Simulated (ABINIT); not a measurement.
# Quasiparticle gap of NbAgO3 (Pm-3m) in ABINIT, part 2 of 3

Wanted: ground state, empty states, screening and self-energy for NbAgO3 (Pm-3m).

ABINIT 10.8.3; LDA and many-body steps on it, plane waves. Known limits of the many-body steps: not at the basis limit; d shell near the gap, gap tends to lie low; no spin-orbit coupling; coarse k mesh.

So far. Step 2 (Ground state): The gap is indirect, with the least direct gap 0.20 eV higher.

**3. Bands along the symmetry lines**

Level of this step: DFT, LDA, plane waves, norm-conserving pseudopotentials (ABINIT).

The cheap functional maps the bands first; the places of the edges decide which points the dearer methods must see.

Input file run.abi:

```
acell 3*1.0 Angstrom
rprim 
  4.023986000000 0.000000000000 0.000000000000
  0.000000000000 4.023986000000 0.000000000000
  0.000000000000 0.000000000000 4.023986000000
ntypat 3
znucl 41 47 8
natom 5
typat 1 2 3 3 3
xred 
  0.000000000000 0.000000000000 0.000000000000
  0.500000000000 0.500000000000 0.500000000000
  0.500000000000 0.000000000000 0.000000000000
  0.000000000000 0.500000000000 0.000000000000
  0.000000000000 0.000000000000 0.500000000000
pp_dirpath "pseudos"
pseudos "Nb.upf, Ag.upf, O.upf"
ecut 39
iscf -2
irdden 1
kptopt 0
nkpt 50
kpt 
  0.00000000 0.00000000 0.00000000
  0.00000000 0.06250000 0.00000000
  0.00000000 0.12500000 0.00000000
  0.00000000 0.18750000 0.00000000
  0.00000000 0.25000000 0.00000000
  0.00000000 0.31250000 0.00000000
  0.00000000 0.37500000 0.00000000
  0.00000000 0.43750000 0.00000000
  0.00000000 0.50000000 0.00000000
  0.06250000 0.50000000 0.00000000
  0.12500000 0.50000000 0.00000000
  0.18750000 0.50000000 0.00000000
  0.25000000 0.50000000 0.00000000
  0.31250000 0.50000000 0.00000000
  0.37500000 0.50000000 0.00000000
  0.43750000 0.50000000 0.00000000
  0.50000000 0.50000000 0.00000000
  0.43750000 0.43750000 0.00000000
  0.37500000 0.37500000 0.00000000
  0.31250000 0.31250000 0.00000000
  0.25000000 0.25000000 0.00000000
  0.18750000 0.18750000 0.00000000
  0.12500000 0.12500000 0.00000000
  0.06250000 0.06250000 0.00000000
  0.00000000 0.00000000 0.00000000
  0.06250000 0.06250000 0.06250000
  0.12500000 0.12500000 0.12500000
  0.18750000 0.18750000 0.18750000
  0.25000000 0.25000000 0.25000000
  0.31250000 0.31250000 0.31250000
  0.37500000 0.37500000 0.37500000
  0.43750000 0.43750000 0.43750000
  0.50000000 0.50000000 0.50000000
  0.43750000 0.50000000 0.43750000
  0.37500000 0.50000000 0.37500000
  0.31250000 0.50000000 0.31250000
  0.25000000 0.50000000 0.25000000
  0.18750000 0.50000000 0.18750000
  0.12500000 0.50000000 0.12500000
  0.06250000 0.50000000 0.06250000
  0.00000000 0.50000000 0.00000000
  0.50000000 0.50000000 0.50000000
  0.50000000 0.50000000 0.43750000
  0.50000000 0.50000000 0.37500000
  0.50000000 0.50000000 0.31250000
  0.50000000 0.50000000 0.25000000
  0.50000000 0.50000000 0.18750000
  0.50000000 0.50000000 0.12500000
  0.50000000 0.50000000 0.06250000
  0.50000000 0.50000000 0.00000000
istwfk *1
nband 32
nbdbuf 2
tolwfr 1e-08
nstep 40
prtwf 0
prtvol 0
indata_prefix "in"
outdata_prefix "out"
tmpdata_prefix "tmp"
```

Launch:

```bash
> OMP_NUM_THREADS=1 mpirun -n 4 abinit run.abi > log
```

Numbers of over 12 decimals in the logs are rounded to 6 here.

Output:

```text
.Version 10.8.3 of ABINIT. v10.8.2 released Aug 2026.

 Symmetries : space group Pm -3 m (#221); Bravais cP (primitive cubic)
[... echo of the input left out ...]
== DATASET  1 ==================================================================
-   mpi_nproc: 4, omp_nthreads: 1 (-1 if OMP is not activated)

--- !DatasetInfo
iteration_state: {dtset: 1, }
dimensions: {natom: 5, nkpt: 50, mband: 32, nsppol: 1, nspinor: 1, nspden: 1, mpw: 5148, }
cutoff_energies: {ecut:  39.0, pawecutdg:  -1.0, }
electrons: {nelect:   5.00000000E+01, charge:   0.00000000E+00, occopt:   1.00000000E+00, tsmear:   1.00000000E-02, }

 Real(R)+Recip(G) space primitive vectors, cartesian coordinates (Bohr,Bohr^-1):
 R(1)=  7.6042315  0.0000000  0.0000000  G(1)=  0.1315057  0.0000000  0.0000000
 R(2)=  0.0000000  7.6042315  0.0000000  G(2)=  0.0000000  0.1315057  0.0000000
 R(3)=  0.0000000  0.0000000  7.6042315  G(3)=  0.0000000  0.0000000  0.1315057
 Unit cell volume ucvol=  4.3970964E+02 bohr^3
 Angles (23,13,12)=  9.00000000E+01  9.00000000E+01  9.00000000E+01 degrees

 getcut: wavevector=  0.0000  0.0000  0.0000  ngfft=  45  45  45
         ecut(hartree)=     39.000   => boxcut(ratio)=   2.05826

--- Pseudopotential description ------------------------------------------------
- Nb Generated using ONCVPSP code by D. R. Hamann
- 41.00000  13.00000  180309                  znucl, zion, pspdat
12 -1012 2 -1 1640                            pspcod,pspxc,lmax,lloc,mmax
     nproj     2     2     2
  pspatm : epsatm=   15.61732872
         --- l  ekb(1:nproj) -->
             0   12.968753    1.356713
             1    7.783501    0.786085
             2    3.475994    1.080394
 pspatm: atomic psp has been read  and splines computed

- Ag Generated using ONCVPSP code by D. R. Hamann
- 47.00000  19.00000  180309                  znucl, zion, pspdat
12 -1012 2 -1 1484                            pspcod,pspxc,lmax,lloc,mmax
     nproj     2     2     2
  pspatm : epsatm=   27.75151743
         --- l  ekb(1:nproj) -->
[...]
pspatm: atomic psp has been read  and splines computed

- O Generated using ONCVPSP code by D. R. Hamann
-  8.00000   6.00000  201201                  znucl, zion, pspdat
12 -1012 2 -1 926                             pspcod,pspxc,lmax,lloc,mmax
     nproj     2     2     1
  pspatm : epsatm=    6.27558587
         --- l  ekb(1:nproj) -->
[...]
2   -1.033686
 pspatm: atomic psp has been read  and splines computed

--------------------------------------------------------------------------------

================================================================================
 prteigrs : about to open file out_EIG
 Non-SCF case, kpt    1 (  0.00000  0.00000  0.00000), residuals and eigenvalues=
  3.15E-09  8.75E-09  1.01E-09  1.73E-09  3.53E-09  1.18E-09  1.96E-09  4.37E-09
[...]
Non-SCF case, kpt   49 (  0.50000  0.50000  0.06250), residuals and eigenvalues=
[...]
5.0960E-01  5.0960E-01
 Non-SCF case, kpt   50 (  0.50000  0.50000  0.00000), residuals and eigenvalues=
[...]
1.4596E-01  1.5728E-01  1.6389E-01  1.6632E-01  1.9118E-01  1.9118E-01
  2.1416E-01  3.5370E-01  3.5370E-01  3.8152E-01  4.0688E-01  4.4597E-01
  5.0773E-01  5.0773E-01

--- !ResultsGS
iteration_state: {dtset: 1, }
comment   : Summary of ground state results
lattice_vectors:
- [  7.6042315,   0.0000000,   0.0000000, ]
- [  0.0000000,   7.6042315,   0.0000000, ]
- [  0.0000000,   0.0000000,   7.6042315, ]
lattice_lengths: [   7.60423,    7.60423,    7.60423, ]
lattice_angles: [ 90.000,  90.000,  90.000, ] # degrees, (23, 13, 12)
lattice_volume:   4.3970964E+02
convergence: {deltae:  0.000E+00, res2:  0.000E+00, residm:  9.967E-09, diffor:  0.000E+00, }
etotal    :  -2.66940810E+02
entropy   :   0.00000000E+00
fermie    :   2.14156995E-01
cartesian_stress_tensor: null
pressure_GPa: null
xred      :
- [  0.0000E+00,   0.0000E+00,   0.0000E+00, Nb]
- [  5.0000E-01,   5.0000E-01,   5.0000E-01, Ag]
- [  5.0000E-01,   0.0000E+00,   0.0000E+00,  O]
- [  0.0000E+00,   5.0000E-01,   0.0000E+00,  O]
- [  0.0000E+00,   0.0000E+00,   5.0000E-01,  O]
cartesian_forces: null
force_length_stats: {min: null, max: null, mean: null, }

 Integrated electronic density in atomic spheres:
 ------------------------------------------------
 Atom  Sphere_radius  Integrated_density
[...]
================================================================================

 ----iterations are completed or convergence reached----

 Mean square residual over all n,k,spin=   53.223E-10; max=  99.675E-10
 reduced coordinates (array xred) for    5 atoms
[...]
0.000000000000      0.500000000000      0.000000000000
       0.000000000000      0.000000000000      0.500000000000

 cartesian coordinates (angstrom) at end:
    1      0.000000     0.000000     0.000000
    2      2.011993     2.011993     2.011993
    3      2.011993     0.000000     0.000000
    4      0.000000     2.011993     0.000000
    5      0.000000     0.000000     2.011993
 length scales=  1.889726125908  1.889726125908  1.889726125908 bohr
              =  1.000000000000  1.000000000000  1.000000000000 angstroms
 prteigrs : about to open file out_EIG
 Eigenvalues (hartree) for nkpt=  50  k points:
 kpt#   1, nband= 32, wtk=  1.00000, kpt=  0.0000  0.0000  0.0000 (reduced coord)
[...]
kpt#   2, nband= 32, wtk=  1.00000, kpt=  0.0000  0.0625  0.0000 (reduced coord)
[...]
kpt#   3, nband= 32, wtk=  1.00000, kpt=  0.0000  0.1250  0.0000 (reduced coord)
[...]
kpt#  49, nband= 32, wtk=  1.00000, kpt=  0.5000  0.5000  0.0625 (reduced coord)
[...]
kpt#  50, nband= 32, wtk=  1.00000, kpt=  0.5000  0.5000  0.0000 (reduced coord)
[...]
0.13262    0.13262    0.14596    0.15728    0.16389    0.16632    0.19118    0.19118
   0.21416    0.35370    0.35370    0.38152    0.40688    0.44597    0.50773    0.50773

== END DATASET(S) ==============================================================
================================================================================

 -outvars: echo values of variables after computation  --------
            nband          32
             nkpt          50
          spgroup         221
 [... the other variables as echoed above ...]

 Calculation completed.
```

The job ended after 46 s (4 MPI ranks of Arm Neoverse V2, shared host; peak memory 0.39 GiB).

This step gave:

* gap: 1.309 eV
* k of the valence top: 0.5, 0.5, 0
* k of the conduction bottom: 0, 0.5, 0
* least direct gap: 1.513 eV

The gap is 1.309 eV, as in the run before at this level.

The electronic bands at the labelled points (eV, zero at the top of the highest filled band):

```
    point  band 22  band 23  band 24  band 25  band 26  band 27  band 28  band 29
        Γ    -1.34    -1.10    -1.10    -1.10     1.46     1.46     1.46     1.50
  halfway    -1.38    -0.61    -0.60    -0.60     1.39     2.69     2.69     2.77
        X    -1.39    -0.27    -0.20    -0.20     1.31     3.77     3.77     4.63
  halfway    -1.02    -0.77    -0.52    -0.29     2.66     3.78     4.01     4.92
        M    -1.30    -0.63    -0.63     0.00     3.80     3.80     4.55     5.24
  halfway    -1.12    -0.75    -0.63    -0.58     2.64     2.72     2.98     4.00
        Γ    -1.34    -1.10    -1.10    -1.10     1.46     1.46     1.46     1.50
  halfway    -1.24    -0.85    -0.24    -0.24     2.76     3.44     3.44     4.41
        R    -1.30    -0.30    -0.30    -0.30     3.14     4.85     4.85     4.85
  halfway    -1.10    -0.41    -0.37    -0.26     3.28     3.85     4.30     4.63
        X    -1.39    -0.27    -0.20    -0.20     1.31     3.77     3.77     4.63
jump to R    -1.30    -0.30    -0.30    -0.30     3.14     4.85     4.85     4.85
  halfway    -1.29    -0.37    -0.37    -0.14     3.88     4.18     4.18     4.92
        M    -1.30    -0.63    -0.63     0.00     3.80     3.80     4.55     5.24
```

**4. Empty states on the mesh, 2×2×2 mesh, 55 bands**

The sums over transitions need many empty states on a uniform mesh; this step solves for them.

Input file run.abi:

```
acell 3*1.0 Angstrom
rprim 
  4.023986000000 0.000000000000 0.000000000000
  0.000000000000 4.023986000000 0.000000000000
  0.000000000000 0.000000000000 4.023986000000
ntypat 3
znucl 41 47 8
natom 5
typat 1 2 3 3 3
xred 
  0.000000000000 0.000000000000 0.000000000000
  0.500000000000 0.500000000000 0.500000000000
  0.500000000000 0.000000000000 0.000000000000
  0.000000000000 0.500000000000 0.000000000000
  0.000000000000 0.000000000000 0.500000000000
pp_dirpath "pseudos"
pseudos "Nb.upf, Ag.upf, O.upf"
ecut 39
ngkpt 2 2 2
nshiftk 1
shiftk 0 0 0
kptopt 1
chksymbreak 0
iscf -2
irdden 1
istwfk *1
nband 55
nbdbuf 4
tolwfr 1e-09
nstep 60
prtvol 0
indata_prefix "in"
outdata_prefix "out"
tmpdata_prefix "tmp"
```

Output:

```text
.Version 10.8.3 of ABINIT. v10.8.2 released Aug 2026.

 Symmetries : space group Pm -3 m (#221); Bravais cP (primitive cubic)
[... echo of the input left out ...]
== DATASET  1 ==================================================================
-   mpi_nproc: 4, omp_nthreads: 1 (-1 if OMP is not activated)

--- !DatasetInfo
iteration_state: {dtset: 1, }
dimensions: {natom: 5, nkpt: 4, mband: 55, nsppol: 1, nspinor: 1, nspden: 1, mpw: 5137, }
cutoff_energies: {ecut:  39.0, pawecutdg:  -1.0, }
electrons: {nelect:   5.00000000E+01, charge:   0.00000000E+00, occopt:   1.00000000E+00, tsmear:   1.00000000E-02, }

 Real(R)+Recip(G) space primitive vectors, cartesian coordinates (Bohr,Bohr^-1):
 R(1)=  7.6042315  0.0000000  0.0000000  G(1)=  0.1315057  0.0000000  0.0000000
 R(2)=  0.0000000  7.6042315  0.0000000  G(2)=  0.0000000  0.1315057  0.0000000
 R(3)=  0.0000000  0.0000000  7.6042315  G(3)=  0.0000000  0.0000000  0.1315057
 Unit cell volume ucvol=  4.3970964E+02 bohr^3
 Angles (23,13,12)=  9.00000000E+01  9.00000000E+01  9.00000000E+01 degrees

 getcut: wavevector=  0.0000  0.0000  0.0000  ngfft=  45  45  45
         ecut(hartree)=     39.000   => boxcut(ratio)=   2.05826

--- Pseudopotential description ------------------------------------------------
- Nb Generated using ONCVPSP code by D. R. Hamann
- 41.00000  13.00000  180309                  znucl, zion, pspdat
12 -1012 2 -1 1640                            pspcod,pspxc,lmax,lloc,mmax
     nproj     2     2     2
  pspatm : epsatm=   15.61732872
         --- l  ekb(1:nproj) -->
             0   12.968753    1.356713
             1    7.783501    0.786085
             2    3.475994    1.080394
 pspatm: atomic psp has been read  and splines computed

- Ag Generated using ONCVPSP code by D. R. Hamann
- 47.00000  19.00000  180309                  znucl, zion, pspdat
12 -1012 2 -1 1484                            pspcod,pspxc,lmax,lloc,mmax
     nproj     2     2     2
  pspatm : epsatm=   27.75151743
         --- l  ekb(1:nproj) -->
[...]
pspatm: atomic psp has been read  and splines computed

- O Generated using ONCVPSP code by D. R. Hamann
-  8.00000   6.00000  201201                  znucl, zion, pspdat
12 -1012 2 -1 926                             pspcod,pspxc,lmax,lloc,mmax
     nproj     2     2     1
  pspatm : epsatm=    6.27558587
         --- l  ekb(1:nproj) -->
[...]
2   -1.033686
 pspatm: atomic psp has been read  and splines computed

--------------------------------------------------------------------------------

================================================================================
 prteigrs : about to open file out_EIG
 Non-SCF case, kpt    1 (  0.00000  0.00000  0.00000), residuals and eigenvalues=
  7.86E-10  9.24E-10  2.52E-10  4.92E-10  6.06E-10  3.26E-10  7.95E-10  8.72E-10
  2.52E-10  2.80E-10  6.97E-10  1.15E-10  4.88E-10  7.92E-10  1.97E-10  7.10E-10
  2.30E-10  3.71E-10  5.00E-10  3.76E-10  6.04E-10  8.00E-10  3.41E-10  3.98E-10
[...]
7.04E-10  4.68E-10  7.58E-10  2.43E-06  3.77E-05  1.57E-04  4.72E-04
 -3.0516E+00 -1.8106E+00 -1.7139E+00 -1.7139E+00 -1.7139E+00 -9.3303E-01
 -9.3303E-01 -9.3303E-01 -4.1798E-01 -3.9664E-01 -3.9664E-01  1.0770E-01
  1.0770E-01  1.0770E-01  1.5233E-01  1.5233E-01  1.5515E-01  1.5515E-01
[...]
9.6963E-01  9.6963E-01  1.0103E+00  1.0103E+00  1.0103E+00  1.0793E+00
  1.1627E+00  1.1627E+00  1.1627E+00  1.3308E+00  1.3308E+00  1.3309E+00
  1.3848E+00
 prteigrs : prtvol=0 or 1, do not print more k-points.

--- !ResultsGS
iteration_state: {dtset: 1, }
comment   : Summary of ground state results
lattice_vectors:
- [  7.6042315,   0.0000000,   0.0000000, ]
- [  0.0000000,   7.6042315,   0.0000000, ]
- [  0.0000000,   0.0000000,   7.6042315, ]
lattice_lengths: [   7.60423,    7.60423,    7.60423, ]
lattice_angles: [ 90.000,  90.000,  90.000, ] # degrees, (23, 13, 12)
lattice_volume:   4.3970964E+02
convergence: {deltae:  0.000E+00, res2:  0.000E+00, residm:  9.957E-10, diffor:  0.000E+00, }
etotal    :  -2.66940810E+02
entropy   :   0.00000000E+00
fermie    :   2.14156995E-01
cartesian_stress_tensor: null
pressure_GPa: null
xred      :
- [  0.0000E+00,   0.0000E+00,   0.0000E+00, Nb]
- [  5.0000E-01,   5.0000E-01,   5.0000E-01, Ag]
- [  5.0000E-01,   0.0000E+00,   0.0000E+00,  O]
- [  0.0000E+00,   5.0000E-01,   0.0000E+00,  O]
- [  0.0000E+00,   0.0000E+00,   5.0000E-01,  O]
cartesian_forces: null
force_length_stats: {min: null, max: null, mean: null, }

 Integrated electronic density in atomic spheres:
 ------------------------------------------------
 Atom  Sphere_radius  Integrated_density
[...]
================================================================================

 ----iterations are completed or convergence reached----

 Mean square residual over all n,k,spin=   47.986E-11; max=  99.574E-11
 reduced coordinates (array xred) for    5 atoms
[...]
0.000000000000      0.500000000000      0.000000000000
       0.000000000000      0.000000000000      0.500000000000

 cartesian coordinates (angstrom) at end:
    1      0.000000     0.000000     0.000000
    2      2.011993     2.011993     2.011993
    3      2.011993     0.000000     0.000000
    4      0.000000     2.011993     0.000000
    5      0.000000     0.000000     2.011993
 length scales=  1.889726125908  1.889726125908  1.889726125908 bohr
              =  1.000000000000  1.000000000000  1.000000000000 angstroms
 prteigrs : about to open file out_EIG
 Eigenvalues (hartree) for nkpt=   4  k points:
 kpt#   1, nband= 55, wtk=  0.12500, kpt=  0.0000  0.0000  0.0000 (reduced coord)
[...]
0.63843    0.63843    0.66805    0.66805    0.72284    0.91694    0.91694    0.91694
   0.94351    0.96963    0.96963    0.96963    1.01035    1.01035    1.01035    1.07929
   1.16266    1.16266    1.16266    1.33076    1.33078    1.33088    1.38477
 prteigrs : prtvol=0 or 1, do not print more k-points.

== END DATASET(S) ==============================================================
================================================================================

 -outvars: echo values of variables after computation  --------
            nband          55
             nkpt           4
          spgroup         221
 [... the other variables as echoed above ...]

 Calculation completed.
```

Wall time 7.8 s (4 MPI ranks); peak memory 0.29 GiB; 31 s of CPU time.

This step gave:

```
gap                                                           : 1.309 eV
k of the valence top                                          : 0.5, 0.5, 0
k of the conduction bottom                                    : 0.5, 0, 0
least direct gap                                              : 1.513 eV
k points computed                                             : 4
lowest point of the top converged band, above the valence top : 25.81 eV
```

On this mesh the gap is 1.309 eV.

[end of part 2 of 3]

[Paths, hosts, dates, memory and timing lines, banners, echoed tables and standing remarks are left out of the program output.]

[Logs are printed without paths, hosts, clocks, repeated set-up lines and the standing remarks that a program may print on its own settings, such as how far it seeks lower states.]

[Runs of the session that timed out or met a known fault of the program may be left out.]

[Hosts, paths, dates, database ids (printed as entryN), source tags and the programs' standing remarks are cut or masked in the printed files.]

[G0W0 gaps are taken among the corrected bands and points alone; a level outside them can change the order at an edge.]

[Where the unnamed code stands beside ABINIT at settings called matched, ABINIT's density can come from a denser mesh and the files from another edition; pairs whose starting gaps differed by over 0.03 eV were left out, so agreement reads better than it is.]
